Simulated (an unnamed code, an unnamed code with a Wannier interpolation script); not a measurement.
Rows from a G0W0 calculation on GaS (P6_3/mmc) (unnamed code; G0W0 on LDA, plane waves, PAW; 6×6×2 mesh, 719 empty bands, screening to 150 eV), in eV. Spin-orbit coupling is left out.

```
row      Σx     Σc     Vxc     Z
  A   -8.16  -3.67  -12.21  0.79
  B  -17.49   1.21  -15.72  0.76
  C  -10.66  -4.19  -15.50  0.78
  D  -10.58  -3.99  -15.22  0.79
  E   -9.25  -3.90  -13.79  0.79
  F  -16.15   1.49  -14.06  0.76
```

Which rows are filled states and which are empty ones, and how can one tell?

Filled: B and F. Empty: A, C, D and E. The sign of Σc tells: for a filled state bare exchange, which holds its interaction with itself, lies below Vxc (Σx − Vxc is -1.8 eV or lower here) and screening gives part back as a positive Σc. For an empty state Σx lies above Vxc (+4.1 eV or more) and the Coulomb hole leaves Σc negative.

Cost of the run (unnamed code, G0W0, LDA, GaS, 8 atoms, k-mesh 6×6×2, cutoff 420 eV, 719 empty bands, screening cutoff 150 eV, contour deformation): 3.4 min of wall time on 1 × NVIDIA H100 80GB HBM3 (shared by up to 6 runs) with 2 threads of AMD EPYC 7R13 (Zen 3), shared host.

[Paths, hosts, dates, memory and timing lines, banners, echoed tables and standing remarks are left out of the program output.]

[Logs are printed without paths, hosts, clocks, repeated set-up lines and the standing remarks that a program may print on its own settings, such as how far it seeks lower states.]

[Runs of the session that timed out or met a known fault of the program may be left out.]

[Hosts, paths, dates, database ids (printed as entryN), source tags and the programs' standing remarks are cut or masked in the printed files.]
